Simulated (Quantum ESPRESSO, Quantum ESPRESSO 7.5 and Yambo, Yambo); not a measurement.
# Quasiparticle gap of CaF2 (Fluorite) in Yambo

Aim: the G0W0 gap of CaF2 (Fluorite) on PBE, step by step.

Main program and level: Quantum ESPRESSO 7.5 and Yambo 5.3.0; PBE and many-body steps on it, plane waves.

Most raw output is cut from this account.

## (1) Set-up

Symmetry: Fm-3m, No. 225, cubic system. Conventional cell: a = 5.462 Å, b = 5.462 Å, c = 5.462 Å, α = 90.00°, β = 90.00°, γ = 90.00°. Ca has 8 F at 2.37 Å nearest. Nearest to F lie 4 Ca at 2.37 Å. Farther neighbours and most contacts between anions are not listed.

Structure file:

```cif
data_structure
_symmetry_space_group_name_H-M 'Fm-3m'
_symmetry_Int_Tables_number 225
_cell_length_a 5.4620
_cell_length_b 5.4620
_cell_length_c 5.4620
_cell_angle_alpha 90.000
_cell_angle_beta 90.000
_cell_angle_gamma 90.000
_cell_volume 162.95
loop_
_atom_site_label
_atom_site_type_symbol
_atom_site_symmetry_multiplicity
_atom_site_Wyckoff_symbol
_atom_site_fract_x
_atom_site_fract_y
_atom_site_fract_z
_atom_site_occupancy
Ca1 Ca 4 a 0.00000 0.00000 0.00000 1
F1 F 8 c 0.25000 0.75000 0.75000 1
```

The cell and positions come from the Crystallography Open Database and are kept as given unless a step says otherwise.

## (2) Ground state

This step: Quantum ESPRESSO 7.5; DFT, PBE, plane waves, norm-conserving pseudopotentials.

The ground-state density comes first.

pw.in reads:

```
&control
  calculation = 'scf'
  prefix = 'x'
  outdir = 'o'
  pseudo_dir = 'pseudo'
/
&system
  ibrav = 0
  nat = 3
  ntyp = 2
  ecutwfc = 72.0
  nbnd = 17
  force_symmorphic = .true.
/
&electrons
  conv_thr = 1e-10
  electron_maxstep = 80
  mixing_beta = 0.5
/
ATOMIC_SPECIES
  Ca 40.078 Ca.upf
  F 18.998 F.upf
CELL_PARAMETERS angstrom
  0.0000000000 2.7310000000 2.7310000000
  2.7310000000 0.0000000000 2.7310000000
  2.7310000000 2.7310000000 -0.0000000000
ATOMIC_POSITIONS crystal
  Ca 0.0000000000 0.0000000000 0.0000000000
  F 0.2500000000 0.2500000000 0.2500000000
  F 0.7500000000 0.7500000000 0.7500000000
K_POINTS automatic
  6 6 6 0 0 0
```

Command:

```
$ OMP_NUM_THREADS=1 mpirun -n 4 pw.x -nk 4 -in pw.in > pw.out
```

Run time: 5 s. Hardware: 4 MPI ranks of Arm Neoverse V1, shared host; peak memory 0.23 GiB.

This step gave:

```
total energy               : -2402.3505 eV
gap                        : 7.332 eV
k of the valence top       : 0, -0.5, -0.5
k of the conduction bottom : 0, 0, 0
least direct gap           : 7.585 eV
```

The gap is indirect, with the least direct gap 0.25 eV higher.

## (3) Bands along the symmetry lines

Levels along a band path, at the cheap level, show where the edges lie and whether the meshes to come will hold them.

pw.in reads:

```
&control
  calculation = 'bands'
  prefix = 'x'
  outdir = 'o'
  pseudo_dir = 'pseudo'
/
&system
  ibrav = 0
  nat = 3
  ntyp = 2
  ecutwfc = 72.0
  nbnd = 18
  force_symmorphic = .true.
/
&electrons
  conv_thr = 1e-9
  electron_maxstep = 80
  diago_full_acc = .true.
  diago_thr_init = 5e-6
/
ATOMIC_SPECIES
  Ca 40.078 Ca.upf
  F 18.998 F.upf
CELL_PARAMETERS angstrom
  0.0000000000 2.7310000000 2.7310000000
  2.7310000000 0.0000000000 2.7310000000
  2.7310000000 2.7310000000 -0.0000000000
ATOMIC_POSITIONS crystal
  Ca 0.0000000000 0.0000000000 0.0000000000
  F 0.2500000000 0.2500000000 0.2500000000
  F 0.7500000000 0.7500000000 0.7500000000
K_POINTS crystal
  50
  0.00000000 0.00000000 0.00000000 1
  0.06250000 0.00000000 0.06250000 1
  0.12500000 0.00000000 0.12500000 1
  0.18750000 0.00000000 0.18750000 1
  0.25000000 0.00000000 0.25000000 1
  0.31250000 0.00000000 0.31250000 1
  0.37500000 0.00000000 0.37500000 1
  0.43750000 0.00000000 0.43750000 1
  0.50000000 0.00000000 0.50000000 1
  0.51562500 0.03125000 0.51562500 1
  0.53125000 0.06250000 0.53125000 1
  0.54687500 0.09375000 0.54687500 1
  0.56250000 0.12500000 0.56250000 1
  0.57812500 0.15625000 0.57812500 1
  0.59375000 0.18750000 0.59375000 1
  0.60937500 0.21875000 0.60937500 1
  0.62500000 0.25000000 0.62500000 1
  0.37500000 0.37500000 0.75000000 1
  0.32812500 0.32812500 0.65625000 1
  0.28125000 0.28125000 0.56250000 1
  0.23437500 0.23437500 0.46875000 1
  0.18750000 0.18750000 0.37500000 1
  0.14062500 0.14062500 0.28125000 1
  0.09375000 0.09375000 0.18750000 1
  0.04687500 0.04687500 0.09375000 1
  0.00000000 0.00000000 0.00000000 1
  0.06250000 0.06250000 0.06250000 1
  0.12500000 0.12500000 0.12500000 1
  0.18750000 0.18750000 0.18750000 1
  0.25000000 0.25000000 0.25000000 1
  0.31250000 0.31250000 0.31250000 1
  0.37500000 0.37500000 0.37500000 1
  0.43750000 0.43750000 0.43750000 1
  0.50000000 0.50000000 0.50000000 1
  0.50000000 0.46875000 0.53125000 1
  0.50000000 0.43750000 0.56250000 1
  0.50000000 0.40625000 0.59375000 1
  0.50000000 0.37500000 0.62500000 1
  0.50000000 0.34375000 0.65625000 1
  0.50000000 0.31250000 0.68750000 1
  0.50000000 0.28125000 0.71875000 1
  0.50000000 0.25000000 0.75000000 1
  0.50000000 0.21875000 0.71875000 1
  0.50000000 0.18750000 0.68750000 1
  0.50000000 0.15625000 0.65625000 1
  0.50000000 0.12500000 0.62500000 1
  0.50000000 0.09375000 0.59375000 1
  0.50000000 0.06250000 0.56250000 1
  0.50000000 0.03125000 0.53125000 1
  0.50000000 0.00000000 0.50000000 1
```

Wall time 5 s (4 MPI ranks); peak memory 0.21 GiB; 20 s of CPU time.

Numbers from this step:

```
gap                        : 7.332 eV
k of the valence top       : 0.5, 0, 0.5
k of the conduction bottom : 0, 0, 0
least direct gap           : 7.585 eV
```

The gap is 7.332 eV, as in the run before at this level.

Electronic bands along the path, in eV, zero at the top of the highest filled band:

```
    point  band 9  band 10  band 11  band 12  band 13  band 14  band 15  band 16
        Γ   -2.09    -0.25    -0.25    -0.25     7.33     9.19     9.19    11.23
  halfway   -1.60    -1.13    -0.25    -0.25     8.63     9.51     9.61    10.51
        X   -1.64    -0.36    -0.36     0.00     8.14     9.54    10.10    10.88
  halfway   -1.60    -0.43    -0.38    -0.02     8.22     9.59    10.02    10.67
        U   -1.49    -0.64    -0.44    -0.10     8.40     9.73     9.83    10.36
jump to K   -1.49    -0.64    -0.44    -0.10     8.40     9.73     9.83    10.36
  halfway   -1.33    -1.17    -0.80    -0.22     8.82     9.29     9.58    10.57
        Γ   -2.09    -0.25    -0.25    -0.25     7.33     9.19     9.19    11.23
  halfway   -1.67    -0.81    -0.50    -0.50     8.63     9.30     9.30    10.85
        L   -1.28    -1.23    -0.83    -0.83     9.40     9.40     9.77    10.77
  halfway   -1.26    -0.96    -0.49    -0.42     8.75     9.58     9.88    10.33
        W   -1.03    -1.03    -0.27    -0.09     8.47     9.76     9.95     9.95
  halfway   -1.47    -0.56    -0.32    -0.04     8.29     9.64     9.95    10.48
        X   -1.64    -0.36    -0.36     0.00     8.14     9.54    10.10    10.88
```

## (4) Empty states on the mesh, 4×4×4 mesh, 104 bands

The sums over transitions need many empty states on a uniform mesh; this step solves for them.

pw.in reads:

```
&control
  calculation = 'nscf'
  prefix = 'x'
  outdir = 'o'
  pseudo_dir = 'pseudo'
/
&system
  ibrav = 0
  nat = 3
  ntyp = 2
  ecutwfc = 72.0
  nbnd = 104
  force_symmorphic = .true.
/
&electrons
  conv_thr = 1e-9
  electron_maxstep = 80
  diago_full_acc = .true.
  diago_thr_init = 5e-6
/
ATOMIC_SPECIES
  Ca 40.078 Ca.upf
  F 18.998 F.upf
CELL_PARAMETERS angstrom
  0.0000000000 2.7310000000 2.7310000000
  2.7310000000 0.0000000000 2.7310000000
  2.7310000000 2.7310000000 -0.0000000000
ATOMIC_POSITIONS crystal
  Ca 0.0000000000 0.0000000000 0.0000000000
  F 0.2500000000 0.2500000000 0.2500000000
  F 0.7500000000 0.7500000000 0.7500000000
K_POINTS automatic
  4 4 4 0 0 0
```

It took 6.3 s on 4 MPI ranks; peak memory 0.29 GiB.

This step gave:

```yaml
gap: 7.332 eV
k_of_the_valence_top: 0, -0.5, -0.5
k_of_the_conduction_bottom: 0, 0, 0
least_direct_gap: 7.585 eV
k_points_computed: 8
lowest_point_of_the_top_converged_band_above_the_valence_top: 93.0746 eV
```

On this mesh the gap is 7.332 eV.

## (5) Conversion and set-up

This step: Yambo 5.3.0; conversion and set-up on PBE, plane waves, norm-conserving pseudopotentials.

The states are converted to the many-body program's format and the q mesh is built.

Command:

```
$ (cd o/x.save; p2y > p2y.log; mv SAVE ../..); yambo > setup.log
```

## (6) Screening and self-energy, 4×4×4 mesh, 104 bands, screening to 163.3 eV

Now the one-shot GW correction: screening in the RPA, then the self-energy of the levels asked for.

This step: G0W0 on PBE, plane waves, norm-conserving pseudopotentials.

gw1.in reads:

```
HF_and_locXC
gw0
dyson
ppa
em1d
rim_cut
RandQpts= 1000000
RandGvec= 1 RL
EXXRLvcs= 72 Ry
VXCRLvcs= 288 Ry
Chimod= "HARTREE"
% BndsRnXp
 1 | 104 |
%
NGsBlkXp= 12 Ry
% LongDrXp
 1 | 1 | 1 |
%
% GbndRnge
 1 | 104 |
%
DysSolver= "n"
ExtendOut
PPAPntXp= 27.21138 eV
% QPkrange
 7 | 7 | 11 | 14 |
 1 | 1 | 11 | 14 |
%
```

Command:

```
$ OMP_NUM_THREADS=1 mpirun -n 4 yambo -F gw1.in -J gw1 -C gw1 > gw1.log
```

Numbers from this step:

```
G0W0 gap on the points computed              : 10.25 eV
starting gap on the mesh                     : 7.332 eV
k of the valence top                         : 0, -0.5, -0.5
k of the conduction bottom                   : 0, 0, 0
least direct G0W0 gap on the computed points : 10.57 eV
Z at the valence top                         : 0.8152
Z at the conduction bottom                   : 0.8904
```

The gap on the mesh goes from 7.33 eV to 10.25 eV, a correction of +2.92 eV.

Limits: finite bands, cutoff and mesh; coarse k mesh. v1 is the top filled band, c1 the lowest empty one. Levels before and after the correction, in eV, zero at the valence-band top of each column:

```
           conduction bottom  valence top
Kohn-Sham               7.33         0.00
     G0W0              10.25         0.00
```

```
                      level  energy (eV)
Kohn-Sham           Γ v2-v1       -0.253
Kohn-Sham              Γ c1        7.332
Kohn-Sham              Γ c2        9.190
Kohn-Sham  (0 -0.5 -0.5) v2       -0.358
Kohn-Sham  (0 -0.5 -0.5) v1        0.000
Kohn-Sham  (0 -0.5 -0.5) c1        8.145
Kohn-Sham  (0 -0.5 -0.5) c2        9.541
     G0W0           Γ v2-v1       -0.323
     G0W0              Γ c1       10.248
     G0W0              Γ c2       14.351
     G0W0  (0 -0.5 -0.5) v2       -0.413
     G0W0  (0 -0.5 -0.5) v1        0.000
     G0W0  (0 -0.5 -0.5) c1       12.491
     G0W0  (0 -0.5 -0.5) c2       14.744
```

## (7) Where the time went

Times are wall times on the hardware named with each run, good to a factor of about two.

```
                          step   time  memory (GiB)
                  ground state    5 s          0.23
bands along the symmetry lines    5 s          0.21
      empty states on the mesh  6.3 s          0.29
```

## (8) Results

| Quantity | Value |
| --- | --- |
| PBE gap | 7.33 eV, indirect |
| G0W0 gap on the mesh | 10.25 eV |
| GW settings | 4×4×4 mesh, 104 bands, screening to 163.3 eV, Godby-Needs plasmon pole |
| known limits | not at the basis limit; coarse k mesh |

In words: G0W0 moves the gap on the mesh from 7.33 eV to 10.25 eV (+2.92 eV), with Z of 0.82 and 0.89 at the edges. Only 2 of the mesh's irreducible points were corrected, so a valley elsewhere could overtake. The dearest step here is «screening and self-energy». Bands and cutoff are finite, so the gap is not at the basis limit. The miss can reach some tenths of an eV and take either sign; the mesh is an error of its own. In the G0W0 run levels were corrected at 2 k points alone, so a gap called «on the mesh» is the least over those, and an edge elsewhere would be missed. The 4×4×4 mesh is coarse for this cell, which bears on the long-range parts of exchange and screening.

[Paths, hosts, dates, memory and timing lines, banners, echoed tables and standing remarks are left out of the program output.]

[Logs are printed without paths, hosts, clocks, repeated set-up lines and the standing remarks that a program may print on its own settings, such as how far it seeks lower states.]

[Runs of the session that timed out or met a known fault of the program may be left out.]

[Hosts, paths, dates, database ids (printed as entryN), source tags and the programs' standing remarks are cut or masked in the printed files.]
